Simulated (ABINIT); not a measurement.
# MgO (P6_3mc): G0W0 with ABINIT, start to end, part 2 of 3

Wanted: ground state, empty states, screening and self-energy for MgO (P6_3mc).

ABINIT 10.8.3; PBEsol and many-body steps on it, plane waves. Known limits of the many-body steps: not at the basis limit; coarse k mesh.

So far. Step 2 (Ground state): The gap is direct, at Γ.

**3. Bands along the symmetry lines**

Level of this step: DFT, PBEsol, plane waves, norm-conserving pseudopotentials (ABINIT).

Levels along a band path, at the cheap level, show where the edges lie and whether the meshes to come will hold them.

Input file run.abi:

```
acell 3*1.0 Angstrom
rprim 
  3.307786986490 0.000000000027 0.000000000000
  -1.653893493269 2.864627560595 0.000000000000
  0.000000000000 0.000000000000 4.982881670000
ntypat 2
znucl 12 8
natom 4
typat 1 1 2 2
xred 
  0.333333333333 0.666666666667 0.002159740000
  0.666666666667 0.333333333333 0.502159740000
  0.333333333333 0.666666666667 0.402440260000
  0.666666666667 0.333333333333 0.902440260000
pp_dirpath "pseudos"
pseudos "Mg.upf, O.upf"
ecut 38
iscf -2
irdden 1
kptopt 0
nkpt 75
kpt 
  0.00000000 0.00000000 0.00000000
  0.06250000 0.00000000 0.00000000
  0.12500000 0.00000000 0.00000000
  0.18750000 0.00000000 0.00000000
  0.25000000 0.00000000 0.00000000
  0.31250000 0.00000000 0.00000000
  0.37500000 0.00000000 0.00000000
  0.43750000 0.00000000 0.00000000
  0.50000000 0.00000000 0.00000000
  0.47916667 0.04166667 0.00000000
  0.45833333 0.08333333 0.00000000
  0.43750000 0.12500000 0.00000000
  0.41666666 0.16666666 0.00000000
  0.39583333 0.20833333 0.00000000
  0.37500000 0.25000000 0.00000000
  0.35416666 0.29166666 0.00000000
  0.33333333 0.33333333 0.00000000
  0.29166666 0.29166666 0.00000000
  0.25000000 0.25000000 0.00000000
  0.20833333 0.20833333 0.00000000
  0.16666666 0.16666666 0.00000000
  0.12500000 0.12500000 0.00000000
  0.08333333 0.08333333 0.00000000
  0.04166667 0.04166667 0.00000000
  0.00000000 0.00000000 0.00000000
  0.00000000 0.00000000 0.06250000
  0.00000000 0.00000000 0.12500000
  0.00000000 0.00000000 0.18750000
  0.00000000 0.00000000 0.25000000
  0.00000000 0.00000000 0.31250000
  0.00000000 0.00000000 0.37500000
  0.00000000 0.00000000 0.43750000
  0.00000000 0.00000000 0.50000000
  0.06250000 0.00000000 0.50000000
  0.12500000 0.00000000 0.50000000
  0.18750000 0.00000000 0.50000000
  0.25000000 0.00000000 0.50000000
  0.31250000 0.00000000 0.50000000
  0.37500000 0.00000000 0.50000000
  0.43750000 0.00000000 0.50000000
  0.50000000 0.00000000 0.50000000
  0.47916667 0.04166667 0.50000000
  0.45833333 0.08333333 0.50000000
  0.43750000 0.12500000 0.50000000
  0.41666666 0.16666666 0.50000000
  0.39583333 0.20833333 0.50000000
  0.37500000 0.25000000 0.50000000
  0.35416666 0.29166666 0.50000000
  0.33333333 0.33333333 0.50000000
  0.29166666 0.29166666 0.50000000
  0.25000000 0.25000000 0.50000000
  0.20833333 0.20833333 0.50000000
  0.16666666 0.16666666 0.50000000
  0.12500000 0.12500000 0.50000000
  0.08333333 0.08333333 0.50000000
  0.04166667 0.04166667 0.50000000
  0.00000000 0.00000000 0.50000000
  0.50000000 0.00000000 0.50000000
  0.50000000 0.00000000 0.43750000
  0.50000000 0.00000000 0.37500000
  0.50000000 0.00000000 0.31250000
  0.50000000 0.00000000 0.25000000
  0.50000000 0.00000000 0.18750000
  0.50000000 0.00000000 0.12500000
  0.50000000 0.00000000 0.06250000
  0.50000000 -0.00000000 0.00000000
  0.33333333 0.33333333 0.50000000
  0.33333333 0.33333333 0.43750000
  0.33333333 0.33333333 0.37500000
  0.33333333 0.33333333 0.31250000
  0.33333333 0.33333333 0.25000000
  0.33333333 0.33333333 0.18750000
  0.33333333 0.33333333 0.12500000
  0.33333333 0.33333333 0.06250000
  0.33333333 0.33333333 0.00000000
istwfk *1
nband 27
nbdbuf 6
tolwfr 1e-07
nstep 50
prtwf 0
prtvol 0
indata_prefix "in"
outdata_prefix "out"
tmpdata_prefix "tmp"
```

Started as:

```console
$ OMP_NUM_THREADS=1 mpirun -n 4 abinit run.abi > log
```

Numbers of over 12 decimals in the logs are rounded to 6 here.

Output:

```text
.Version 10.8.3 of ABINIT. v10.8.2 released Aug 2026.

 Symmetries : space group P6_3 m c (#186); Bravais hP (primitive hexag.)
[... echo of the input left out ...]
== DATASET  1 ==================================================================
-   mpi_nproc: 4, omp_nthreads: 1 (-1 if OMP is not activated)

--- !DatasetInfo
iteration_state: {dtset: 1, }
dimensions: {natom: 4, nkpt: 75, mband: 27, nsppol: 1, nspinor: 1, nspden: 1, mpw: 3594, }
cutoff_energies: {ecut:  38.0, pawecutdg:  -1.0, }
electrons: {nelect:   3.20000000E+01, charge:   0.00000000E+00, occopt:   1.00000000E+00, tsmear:   1.00000000E-02, }

 Real(R)+Recip(G) space primitive vectors, cartesian coordinates (Bohr,Bohr^-1):
 R(1)=  6.2508115  0.0000000  0.0000000  G(1)=  0.1599792  0.0923641  0.0000000
 R(2)= -3.1254057  5.4133615  0.0000000  G(2)=  0.0000000  0.1847281  0.0000000
 R(3)=  0.0000000  0.0000000  9.4162817  G(3)=  0.0000000  0.0000000  0.1061990
 Unit cell volume ucvol=  3.1862722E+02 bohr^3
 Angles (23,13,12)=  9.00000000E+01  9.00000000E+01  1.20000000E+02 degrees

 getcut: wavevector=  0.0000  0.0000  0.0000  ngfft=  36  36  54
         ecut(hartree)=     38.000   => boxcut(ratio)=   2.06660

--- Pseudopotential description ------------------------------------------------
- Mg Generated using ONCVPSP code by D. R. Hamann
- 12.00000  10.00000  180301                  znucl, zion, pspdat
12 -116133 1 -1 1510                          pspcod,pspxc,lmax,lloc,mmax
     nproj     2     2     0
  pspatm : epsatm=    9.18226799
         --- l  ekb(1:nproj) -->
             0    2.230603   -0.826587
             1   -6.503151   -2.501445
 pspatm: atomic psp has been read  and splines computed

- O Generated using ONCVPSP code by D. R. Hamann
-  8.00000   6.00000  180301                  znucl, zion, pspdat
12 -116133 2 -1 936                           pspcod,pspxc,lmax,lloc,mmax
     nproj     2     2     1
  pspatm : epsatm=    6.22910120
         --- l  ekb(1:nproj) -->
             0    6.050032    0.820363
[...]
2   -1.335834
 pspatm: atomic psp has been read  and splines computed

--------------------------------------------------------------------------------

================================================================================
 prteigrs : about to open file out_EIG
 Non-SCF case, kpt    1 (  0.00000  0.00000  0.00000), residuals and eigenvalues=
  8.65E-08  7.59E-08  8.78E-09  3.02E-08  9.08E-09  5.24E-08  1.20E-08  3.53E-08
  7.94E-08  2.42E-08  5.63E-08  2.28E-08  4.82E-08  1.03E-08  4.78E-08  3.39E-08
  4.03E-08  3.65E-08  7.11E-08  2.95E-08  6.97E-08  8.90E-08  5.23E-08  4.58E-07
[...]
-2.5454E+00 -2.5452E+00 -1.3339E+00 -1.3320E+00 -1.3317E+00 -1.3317E+00
 -1.3314E+00 -1.3314E+00 -5.1013E-01 -4.7903E-01 -3.8855E-02  5.4033E-02
  5.4033E-02  6.6665E-02  6.6665E-02  8.3006E-02  2.0666E-01  3.9239E-01
[...]
Non-SCF case, kpt    3 (  0.12500  0.00000  0.00000), residuals and eigenvalues=
[...]
Non-SCF case, kpt   74 (  0.33333  0.33333  0.06250), residuals and eigenvalues=
[...]
Non-SCF case, kpt   75 (  0.33333  0.33333  0.00000), residuals and eigenvalues=
[...]
1.0549E-02  3.5105E-02  3.7875E-02  3.7875E-02  3.8208E-01  3.8514E-01
  4.5217E-01  4.5217E-01  5.6203E-01  5.6346E-01  5.6346E-01  7.0237E-01
[...]
--- !ResultsGS
iteration_state: {dtset: 1, }
comment   : Summary of ground state results
lattice_vectors:
- [  6.2508115,   0.0000000,   0.0000000, ]
- [ -3.1254057,   5.4133615,   0.0000000, ]
- [  0.0000000,   0.0000000,   9.4162817, ]
lattice_lengths: [   6.25081,    6.25081,    9.41628, ]
lattice_angles: [ 90.000,  90.000, 120.000, ] # degrees, (23, 13, 12)
lattice_volume:   3.1862722E+02
convergence: {deltae:  0.000E+00, res2:  0.000E+00, residm:  9.980E-08, diffor:  0.000E+00, }
etotal    :  -1.51806572E+02
entropy   :   0.00000000E+00
fermie    :   8.30057598E-02
cartesian_stress_tensor: null
pressure_GPa: null
xred      :
- [  3.3333E-01,   6.6667E-01,   2.1597E-03, Mg]
- [  6.6667E-01,   3.3333E-01,   5.0216E-01, Mg]
- [  3.3333E-01,   6.6667E-01,   4.0244E-01,  O]
- [  6.6667E-01,   3.3333E-01,   9.0244E-01,  O]
cartesian_forces: null
force_length_stats: {min: null, max: null, mean: null, }

 Integrated electronic density in atomic spheres:
 ------------------------------------------------
 Atom  Sphere_radius  Integrated_density
[...]
================================================================================

 ----iterations are completed or convergence reached----

 Mean square residual over all n,k,spin=   39.631E-09; max=  99.805E-09
 reduced coordinates (array xred) for    4 atoms
[...]
cartesian coordinates (angstrom) at end:
    1     -1.6e-11     1.909752     0.010762
    2      1.653893     0.954876     2.502203
    3     -1.6e-11     1.909752     2.005312
    4      1.653893     0.954876     4.496753
 length scales=  1.889726125908  1.889726125908  1.889726125908 bohr
              =  1.000000000000  1.000000000000  1.000000000000 angstroms
 prteigrs : about to open file out_EIG
 Eigenvalues (hartree) for nkpt=  75  k points:
 kpt#   1, nband= 27, wtk=  1.00000, kpt=  0.0000  0.0000  0.0000 (reduced coord)
[...]
kpt#   2, nband= 27, wtk=  1.00000, kpt=  0.0625  0.0000  0.0000 (reduced coord)
[...]
kpt#   3, nband= 27, wtk=  1.00000, kpt=  0.1250  0.0000  0.0000 (reduced coord)
[...]
kpt#  74, nband= 27, wtk=  1.00000, kpt=  0.3333  0.3333  0.0625 (reduced coord)
[...]
0.70439    0.85602    0.92368
 kpt#  75, nband= 27, wtk=  1.00000, kpt=  0.3333  0.3333  0.0000 (reduced coord)
[...]
-0.47848   -0.47848   -0.02014    0.01055    0.01055    0.03511    0.03787    0.03787
   0.38208    0.38514    0.45217    0.45217    0.56203    0.56346    0.56346    0.70237
   0.70237    0.86206    0.92731

== END DATASET(S) ==============================================================
================================================================================

 -outvars: echo values of variables after computation  --------
            nband          27
             nkpt          75
          spgroup         186
 [... the other variables as echoed above ...]

 Calculation completed.
```

Elapsed: 20 s, on 4 MPI ranks of Arm Neoverse V2, shared host; peak memory 0.36 GiB.

Numbers from this step:

- gap: 3.365 eV
- k of the valence top: 0, 0, 0
- k of the conduction bottom: 0, 0, 0
- least direct gap: 3.365 eV

The gap is 3.365 eV, as in the run before at this level.

Electronic bands along the path, in eV, zero at the top of the highest filled band:

| point | band 13 | band 14 | band 15 | band 16 | band 17 | band 18 | band 19 | band 20 |
| --- | --- | --- | --- | --- | --- | --- | --- | --- |
| Γ | -0.79 | -0.44 | -0.44 | 0.00 | 3.36 | 8.42 | 10.22 | 14.00 |
| halfway | -1.51 | -1.09 | -0.46 | -0.24 | 5.46 | 9.17 | 9.94 | 11.09 |
| M | -1.78 | -1.32 | -0.84 | -0.52 | 7.62 | 7.97 | 9.11 | 10.66 |
| halfway | -1.72 | -1.56 | -0.93 | -0.87 | 7.89 | 8.19 | 9.31 | 10.60 |
| K | -1.97 | -1.30 | -1.23 | -1.23 | 8.14 | 8.22 | 10.05 | 10.05 |
| halfway | -1.81 | -1.07 | -0.65 | -0.33 | 5.96 | 9.04 | 10.32 | 10.62 |
| Γ | -0.79 | -0.44 | -0.44 | 0.00 | 3.36 | 8.42 | 10.22 | 14.00 |
| halfway | -0.74 | -0.74 | -0.50 | -0.50 | 4.26 | 7.48 | 11.22 | 14.05 |
| A | -0.62 | -0.62 | -0.62 | -0.62 | 5.88 | 5.88 | 13.10 | 13.10 |
| halfway | -0.81 | -0.81 | -0.79 | -0.79 | 6.79 | 6.79 | 11.47 | 11.47 |
| L | -0.95 | -0.95 | -0.73 | -0.73 | 7.24 | 7.24 | 10.69 | 10.69 |
| halfway | -1.55 | -1.55 | -0.48 | -0.48 | 7.71 | 7.71 | 10.38 | 10.38 |
| H | -2.14 | -2.14 | -0.39 | -0.39 | 8.33 | 8.33 | 9.81 | 9.81 |
| halfway | -1.08 | -1.08 | -0.65 | -0.65 | 7.04 | 7.04 | 11.22 | 11.22 |
| A | -0.62 | -0.62 | -0.62 | -0.62 | 5.88 | 5.88 | 13.10 | 13.10 |
| jump to L | -0.95 | -0.95 | -0.73 | -0.73 | 7.24 | 7.24 | 10.69 | 10.69 |
| halfway | -1.36 | -1.22 | -0.65 | -0.59 | 7.34 | 7.52 | 10.05 | 10.73 |
| M | -1.78 | -1.32 | -0.84 | -0.52 | 7.62 | 7.97 | 9.11 | 10.66 |
| jump to H | -2.14 | -2.14 | -0.39 | -0.39 | 8.33 | 8.33 | 9.81 | 9.81 |
| halfway | -2.41 | -1.57 | -0.72 | -0.72 | 8.21 | 8.31 | 9.93 | 9.93 |
| K | -1.97 | -1.30 | -1.23 | -1.23 | 8.14 | 8.22 | 10.05 | 10.05 |

The electronic bands as a text plot (rows in eV, shown from -8.0 to 9.4 only):

```
    9.0 | +++++++++     +++++                               +
    8.3 |+    ++++++++++     +++              +++           +++++
    7.6 |      ++++    +        +        +++++   ++     +++++
    6.8 |     +         +        +   ++++          ++   +
    6.1 |    +           +        +++                +++
    5.4 |   +             +      +
    4.7 |  +
    3.9 | +                +++ ++
    3.2 |+                    +
    2.5 |
    1.8 |
    1.0 |
    0.3 |*                   **
   -0.4 |**********    ***************   **********************
   -1.1 |*************************   ********     ***   *****  **
   -1.9 |  ****************       ***        *****    **   **** *
   -2.6 |   *** *  ********      *   ***     *********   ********
   -3.3 |***   ****        ******       *****           *****
   -4.0 |
   -4.7 |
   -5.5 |
   -6.2 |
   -6.9 |
   -7.6 |
         Γ      M    K        Γ   A       L    H       A|L M|H  K
```

**4. Empty states on the mesh, 3×3×4 mesh, 186 bands**

The sums over transitions need many empty states on a uniform mesh; this step solves for them.

Input file run.abi:

```
acell 3*1.0 Angstrom
rprim 
  3.307786986490 0.000000000027 0.000000000000
  -1.653893493269 2.864627560595 0.000000000000
  0.000000000000 0.000000000000 4.982881670000
ntypat 2
znucl 12 8
natom 4
typat 1 1 2 2
xred 
  0.333333333333 0.666666666667 0.002159740000
  0.666666666667 0.333333333333 0.502159740000
  0.333333333333 0.666666666667 0.402440260000
  0.666666666667 0.333333333333 0.902440260000
pp_dirpath "pseudos"
pseudos "Mg.upf, O.upf"
ecut 38
ngkpt 3 3 4
nshiftk 1
shiftk 0 0 0
kptopt 1
chksymbreak 0
irdden 1
istwfk *1
nband 186
prtvol 0
optdriver 6
gwr_task "HDIAGO"
paral_kgb 0
occopt 1
indata_prefix "in"
outdata_prefix "out"
tmpdata_prefix "tmp"
```

Output:

```text
[banner, memory and clock lines left out]
.Version 10.8.3 of ABINIT. v10.8.2 released Aug 2026.

 Symmetries : space group P6_3 m c (#186); Bravais hP (primitive hexag.)
[... echo of the input left out ...]
== DATASET  1 ==================================================================
-   mpi_nproc: 4, omp_nthreads: 1 (-1 if OMP is not activated)

--- !DatasetInfo
iteration_state: {dtset: 1, }
dimensions: {natom: 4, nkpt: 9, mband: 186, nsppol: 1, nspinor: 1, nspden: 1, mpw: 3588, }
cutoff_energies: {ecut:  38.0, pawecutdg:  -1.0, }
electrons: {nelect:   3.20000000E+01, charge:   0.00000000E+00, occopt:   1.00000000E+00, tsmear:   1.00000000E-02, }

.Using double precision arithmetic; gwpc =  8

- Reading GS density from: in_DEN

--- Pseudopotential description ------------------------------------------------
- Mg Generated using ONCVPSP code by D. R. Hamann
- 12.00000  10.00000  180301                  znucl, zion, pspdat
12 -116133 1 -1 1510                          pspcod,pspxc,lmax,lloc,mmax
     nproj     2     2     0
  pspatm : epsatm=    9.18226799
         --- l  ekb(1:nproj) -->
             0    2.230603   -0.826587
             1   -6.503151   -2.501445
 pspatm: atomic psp has been read  and splines computed

- O Generated using ONCVPSP code by D. R. Hamann
-  8.00000   6.00000  180301                  znucl, zion, pspdat
12 -116133 2 -1 936                           pspcod,pspxc,lmax,lloc,mmax
     nproj     2     2     1
  pspatm : epsatm=    6.22910120
         --- l  ekb(1:nproj) -->
             0    6.050032    0.820363
             1   -4.739617   -1.153841
             2   -1.335834
 pspatm: atomic psp has been read  and splines computed

   9.86327628E+02                                ecore*ucvol(ha*bohr**3)

 Total charge density [el/Bohr^3]
)     Maximum=    3.3836E+00  at reduced coord.    0.7222    0.3889    0.5185
)     Minimum=    3.5249E-03  at reduced coord.    0.0000    0.0000    0.1667
   Integrated=    3.2000E+01

 === KS gaps after direct diagonalization ===
 Direct band gap semiconductor
 Fundamental gap:     3.365 (eV)
   VBM:     2.259 (eV) at k: [ 0.0000E+00,  0.0000E+00,  0.0000E+00]
   CBM:     5.624 (eV) at k: [ 0.0000E+00,  0.0000E+00,  0.0000E+00]
 Direct gap:         3.365 (eV) at k: [ 0.0000E+00,  0.0000E+00,  0.0000E+00]

== END DATASET(S) ==============================================================

 -outvars: echo values of variables after computation  --------
           etotal      0.0000000000E+00
            nband         186
             nkpt           9
          spgroup         186
 [... the other variables as echoed above ...]

 Calculation completed.
```

The job ended after 1.7 min (4 MPI ranks; peak memory 3 GiB; 6.9 min of CPU time).

Numbers from this step:

* gap: 3.365 eV
* k of the valence top: 0, 0, 0
* k of the conduction bottom: 0, 0, 0
* least direct gap: 3.365 eV
* k points computed: 9
* lowest point of the top converged band, above the valence top: 122.0143 eV

On this mesh the gap is 3.365 eV.

**5. Screening, 3×3×4 mesh, 178 bands, screening to 179.6 eV**

The RPA dielectric matrix is built and inverted for each q.

This step: RPA screening on PBEsol, plane waves, norm-conserving pseudopotentials.

run.abi, as its differences from that of step 4:

```diff
@@ -22,10 +22,11 @@
 chksymbreak 0
-irdden 1
 istwfk *1
-nband 186
-prtvol 0
-optdriver 6
-gwr_task "HDIAGO"
-paral_kgb 0
 occopt 1
+irdwfk 1
+optdriver 3
+nband 178
+ecuteps 6.6
+inclvkb 2
+awtr 1
+symchi 1
 indata_prefix "in"
```

Output:

```text
.Version 10.8.3 of ABINIT. v10.8.2 released Aug 2026.

 Symmetries : space group P6_3 m c (#186); Bravais hP (primitive hexag.)
[... echo of the input left out ...]
== DATASET  1 ==================================================================
-   mpi_nproc: 4, omp_nthreads: 1 (-1 if OMP is not activated)

--- !DatasetInfo
iteration_state: {dtset: 1, }
dimensions: {natom: 4, nkpt: 9, mband: 178, nsppol: 1, nspinor: 1, nspden: 1, mpw: 3588, }
cutoff_energies: {ecut:  38.0, pawecutdg:  -1.0, }
electrons: {nelect:   3.20000000E+01, charge:   0.00000000E+00, occopt:   1.00000000E+00, tsmear:   1.00000000E-02, }

 SCREENING: Calculation of the susceptibility and dielectric matrices

 Based on a program developped by R.W. Godby, V. Olevano, G. Onida, and L. Reining.
 Incorporated in ABINIT by V. Olevano, G.-M. Rignanese, and M. Torrent.
.Using double precision arithmetic ; gwpc =  8

[... cell and pseudopotentials left out ...]
--------------------------------------------------------------------------------

 ==== K-mesh for the wavefunctions ====
 Number of points in the irreducible wedge :     9
[... list of points left out ...]
 Together with 12 symmetry operations and time-reversal symmetry
 yields    36 points in the full Brillouin Zone.

 ==== Q-mesh for the screening function ====
 Number of points in the irreducible wedge :     9
[... list of points left out ...]
 Together with 12 symmetry operations and time-reversal symmetry
 yields    36 points in the full Brillouin Zone.

 setmesh: FFT mesh size selected  =    24x   24x   40
          total number of points  =        23040

 vcoul_init : cutoff-mode = AUXILIARY_FUNCTION
 q-points for optical limit:   1
     1)      0.000010    0.000020    0.000030

- screening: taking advantage of time-reversal symmetry
- Maximum band index for partially occupied states nbvw = 16
- Remaining bands to be divided among processors   nbcw = 162
- Number of bands treated by each node ~40

 Number of electrons calculated from density =   32.0000; Expected =   32.0000
 average of density, n =  0.100431
 r_s =    1.3346
 omega_plasma =   30.5696 [eV]

 calculating chi0 at frequencies [eV] :
  1    0.000000E+00    0.000000E+00
  2    0.000000E+00    3.056956E+01

--------------------------------------------------------------------------------
  q-point number  1        q = ( 0.000000, 0.000000, 0.000000) [r.l.u.]
--------------------------------------------------------------------------------
[... chi0 elements left out ...]
 For q-point:  0.000010 0.000020 0.000030
  dielectric constant =   3.0744
  dielectric constant without local fields =   3.3221

  Average fulfillment of the sum rule on Im[epsilon] for q-point    1 :     70.22  [%]
[... wings left out ...]
  q-point number  2        q = ( 0.333333, 0.000000, 0.000000) [r.l.u.]
--------------------------------------------------------------------------------
[... chi0 elements left out ...]
  Average fulfillment of the sum rule on Im[epsilon] for q-point    2 :     74.52  [%]

 [... 7 further q-points ...]
```

Run time: 53 s. Hardware: 4 MPI ranks; peak memory 1.1 GiB.

Numbers from this step:

| Item | Value |
| --- | --- |
| ε∞ with local fields, on this mesh, along the program's q direction | 3.074 |
| the same without local fields | 3.322 |
| plasma frequency | 30.57 eV |
| plane waves in the screening matrix | 263 |

Local fields lower ε∞ by 7 %. On a Γ-centred mesh this coarse the value itself is usually too large, while a short band sum pulls it down.

(Continued in part 3 of 3.)

[Paths, hosts, dates, memory and timing lines, banners, echoed tables and standing remarks are left out of the program output.]

[Logs are printed without paths, hosts, clocks, repeated set-up lines and the standing remarks that a program may print on its own settings, such as how far it seeks lower states.]

[Runs of the session that timed out or met a known fault of the program may be left out.]

[Hosts, paths, dates, database ids (printed as entryN), source tags and the programs' standing remarks are cut or masked in the printed files.]

[G0W0 gaps are taken among the corrected bands and points alone; a level outside them can change the order at an edge.]

[Where the unnamed code stands beside ABINIT at settings called matched, ABINIT's density can come from a denser mesh and the files from another edition; pairs whose starting gaps differed by over 0.03 eV were left out, so agreement reads better than it is.]
